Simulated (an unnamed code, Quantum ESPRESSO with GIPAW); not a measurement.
# SnO (Romarchite): NMR parameters from first principles, part 2 of 2

Aim: the magnetic shielding tensor of every site in SnO (Romarchite) and the field gradients at its nuclei.

**The experiment to be reproduced.** 119Sn span 988 ppm, in “Spin–orbit effects on the 119Sn magnetic-shielding tensor in solids: a ZORA/DFT investigation” (2016; doi:10.1039/c6cp03807g), quoting earlier work. The 119Sn shift is -208 ppm against Me4Sn, in “Spin–orbit effects on the 119Sn magnetic-shielding tensor in solids: a ZORA/DFT investigation” (2016; doi:10.1039/c6cp03807g), quoting earlier work.

Quantum ESPRESSO with GIPAW; PBE.

So far. Step 3 (GIPAW: job nmr): An axis of order three or more runs through Sn and O, so two principal values coincide and the skew is ±1. In this run the largest span among the lighter atoms is that of O (site symmetry -4m2), with principal values -47.0, -47.0 and -35.5 ppm.

**4. Field gradients**

Level of this step: DFT, PBE, plane-wave PAW, default files, scalar-relativistic, field gradients (unnamed code).

17O has a quadrupole moment, which couples to the field gradient and broadens the lines. The gradient is a property of the ground-state density and needs no response; it is taken from a second code that counts the whole PAW charge. C_Q = eQV_zz/h, with Q = -0.02558 barn for 17O.

This step: DFT, PBE, plane-wave PAW, default files (PAW set soft_2), scalar-relativistic, field gradients (unnamed code), on the same atoms.

input.yaml reads:

```yaml
crystal:
  lattice:
    - [3.7986, 0.0, 0.0]
    - [0.0, 3.7986, 0.0]
    - [0.0, 0.0, 4.8408]
  atoms:
    - { symbol: Sn, position: [0.0, 0.5, 0.7579398471] }
    - { symbol: Sn, position: [0.5, 0.0, 0.2420601529] }
    - { symbol: O, position: [0.5, 0.5, 0.0] }
    - { symbol: O, position: [0.0, 0.0, 0.0] }
kpoints:
  mp_grid: { grid: [12, 12, 9] }
scf:
  occupations: { method: fixed }
hamiltonian:
  xc: pbe
output:
  forces: false
  stress: false
  efg: { quadrupole_moments_barn: { O: -0.02558 } }
```

Run with:

```bash
$ dft run input.yaml --threads 4 --pin off --max-ram 8192MiB --backend cpu --events-out ev --progress --plain --runs-dir out
```

The program printed:

```text
[... set-up, SCF cycles and energies left out ...]
--- PAW observables at the nuclei: V_zz in 10²¹ V/m², potentials from the cell's mean, atoms counted from 1 ---
  atom   1  Sn V_zz =   -17.825444   η = 0.0000   by run symmetry: allowed
  atom   2  Sn V_zz =   -17.825444   η = 0.0000   by run symmetry: allowed
  atom   3  O  V_zz =    +0.619941   η = 0.0000   by run symmetry: allowed   C_q = -0.3834 MHz
  atom   4  O  V_zz =    +0.619941   η = 0.0000   by run symmetry: allowed   C_q = -0.3834 MHz
--- Band table (eV; the first three rows and the last of 140) ---
  k-point 0: bands = ["-11.9802", "-11.5720", "-11.5628", "-11.5628", "-11.5295", "-11.5094", "-11.4755", "-11.4538", "-11.4375", "-11.4375", "-10.1333", "-7.5064", "2.3748", "3.1894", "3.8570", "3.8570", "6.5850", "6.9675", "6.9675", "10.0966", "12.2480", "14.5631", "14.5942", "14.5942"]
  k-point 1: bands = ["-11.9780", "-11.5741", "-11.5598", "-11.5598", "-11.5280", "-11.5077", "-11.4770", "-11.4553", "-11.4409", "-11.4409", "-10.1290", "-7.5065", "1.9380", "3.7538", "3.8705", "3.8705", "6.5761", "6.9657", "6.9657", "9.9817", "12.0928", "14.1956", "14.1956", "14.6191"]
  k-point 2: bands = ["-11.9726", "-11.5797", "-11.5514", "-11.5514", "-11.5238", "-11.5027", "-11.4812", "-11.4599", "-11.4502", "-11.4502", "-10.1178", "-7.5068", "1.3915", "3.9057", "3.9057", "4.6785", "6.5560", "6.9608", "6.9608", "9.5712", "11.8771", "13.6143", "13.6143", "14.4798"]
  k-point 139: bands = ["-11.8948", "-11.8948", "-11.5398", "-11.5398", "-11.5060", "-11.5060", "-11.4758", "-11.4758", "-11.4359", "-11.4359", "-8.3789", "-8.3789", "1.1466", "1.1466", "4.4564", "4.4564", "7.2813", "7.2813", "7.6167", "7.6167", "12.1203", "12.1203", "14.2472", "14.2472"]

[the lines on potentials at the nuclei are left out]
```

Run time: 3.1 s. Hardware: 4 threads of Arm Neoverse V2, shared host; peak memory 0.5 GiB.

gipaw.x (job efg) gives them too; on PAW files it lacks the augmentation charge of neighbouring atoms. V_zz in 10²¹ V/m²:

| site | unnamed code | gipaw.x | η_Q, first | η_Q, second |
| --- | --- | --- | --- | --- |
| Sn | -17.825 | -17.039 | 0.00 | 0.00 |
| O | 0.620 | 0.342 | 0.00 | 0.00 |

Among gradients over 0.05 the ratio is farthest from one on O, by 45 %; the first column is used below.

Among nuclei of half-integer spin the second-order effect is largest for 17O on O (spin 5/2, C_Q -0.38 MHz): at 9.4 T it moves the centre of gravity of the MAS line by -0.30 ppm from δ_iso, and by a quarter of that at twice the field, by δ_Q = −(3/40)(C_Q/ν0)²(1 + η²/3)[I(I+1) − 3/4]/[I²(2I−1)²] × 10⁶ ppm with ν0 = 54.3 MHz.

**5. NMR parameters by site**

Covalently bonded atoms count as neighbours within 1.18 times the sum of their radii. Otherwise a cation's neighbours lie within 1.2 times its shortest bond (1.3 for large cations, each anion's radius taken off where they differ), and an anion's are the cations that count it.

| site | atom no. | atoms in cell | surroundings | bonds (Å) | σ_iso (ppm) | C_Q (MHz) | η_Q |
| --- | --- | --- | --- | --- | --- | --- | --- |
| Sn | 1 | 2 | SnO4 | 2.232 | 2839 | - | - |
| O | 3 | 2 | bound to Sn4 | 2.232 | -43.2 | -0.38 | 0.00 |

Simulated spectrum: 119Sn MAS at 60 kHz, 16.4 T (261.8 MHz), lines broadened by 3 ppm; the axis counts ppm from the isotropic position of Sn, as −Δσ; rigid lattice, with dipolar and J couplings left out. Lines over 1.5 % of the strongest (ppm: area): 458: 0.03, 229: 0.38, 0: 1.00, -229: 0.21, -458: 0.10. Spinning sidebands lie 229.1 ppm apart.

**6. What the settings change**

Each row names what was changed: the structure as given shows what the relaxation did; another mesh tests the sampling of the zone.

Changes of σ_iso (ppm) against the run above (PBE, cutoffs 55 and 330 Ry, mesh 12×12×9).

| run | f-sum miss | Sn | O |
| --- | --- | --- | --- |
| structure as given | 0.0023 | +7.9 | +9.4 |
| mesh 7×7×6 (coarse on purpose) | 0.0028 | +2.1 | +3.4 |

The largest move is +9.4 ppm, on O, from structure as given.

**7. Calculated and measured**

| quantity | site | measured | calculated | difference |
| --- | --- | --- | --- | --- |
| 119Sn span (ppm) | Sn | 988 | 663.7 | -324.3 |

Without a fitted line the measured shift still tests the calculation: for an exact theory σ + δ is one number for all compounds of a nucleus, up to the shape term, which is left out of σ and differs by some ppm between compounds.

| nucleus, site | σ_iso (ppm) | measured δ (ppm) | σ + δ (ppm) | σ + δ of other compounds, same level |
| --- | --- | --- | --- | --- |
| 119Sn, Sn | 2839 | -208 | 2631 | SnO2 2411 |

**8. Results**

```yaml
119sn_shielding_without_shape_term: 2839 ppm
17o_shielding_without_shape_term: -43.2 ppm
17o_size_of_c_q: 0.38 MHz
```

**Reading.** 119Sn has one site (SnO4), with isotropic shielding 2839 ppm (shape term left out). A shift needs a reference, δ = σ_ref − σ, fixed on measured compounds; for 119Sn of this kind at this level too few were at hand, or they scattered too widely about a line, so none is given. For 119Sn, σ + δ is 2631 ppm here and 2411 ppm in SnO2: with that reference and slope one the shift would be off by -220 ppm. A finer mesh and a higher cutoff were not carried through on these files. The cheaper run with mesh 7×7×6 is off by 2.1 ppm on Sn, and by 3.4 ppm at most. Spin-orbit coupling is missing, which matters for Sn and for the light atoms bound to such centres. The scalar-relativistic files are used with non-relativistic response operators, which weighs most on the heavy atoms' own shieldings. In PBE checks against another PAW code, field gradients made this way came out 2 to 6 % larger on O (three silicas and corundum) and 10 % smaller on Al (corundum alone). This build of gipaw.x prints that it is not audited and that its numbers are no references by themselves. It also reports spline_ps as false although the input sets it; why was not traced. Without spin-orbit coupling, gradients at and beside the heavy atoms are unsure. pw.x warned of eigenvalues not converged in some cycles of 1 ground-state run, which then met the threshold.

[Banner, clock, file and message-heading lines were taken out of the pw.x and gipaw.x logs.]

[Logs are printed without paths, hosts, clocks, repeated set-up lines and the standing remarks that a program may print on its own settings, such as how far it seeks lower states.]

[Hosts, paths, dates, database ids (printed as entryN), source tags and the programs' standing remarks are cut or masked in the printed files.]

[Where no reference line passes its bar on scatter, no shift is given, so a measured shift of this compound may stand uncompared.]

[This study's Quantum ESPRESSO runs used a patched development version (8.0dev).]
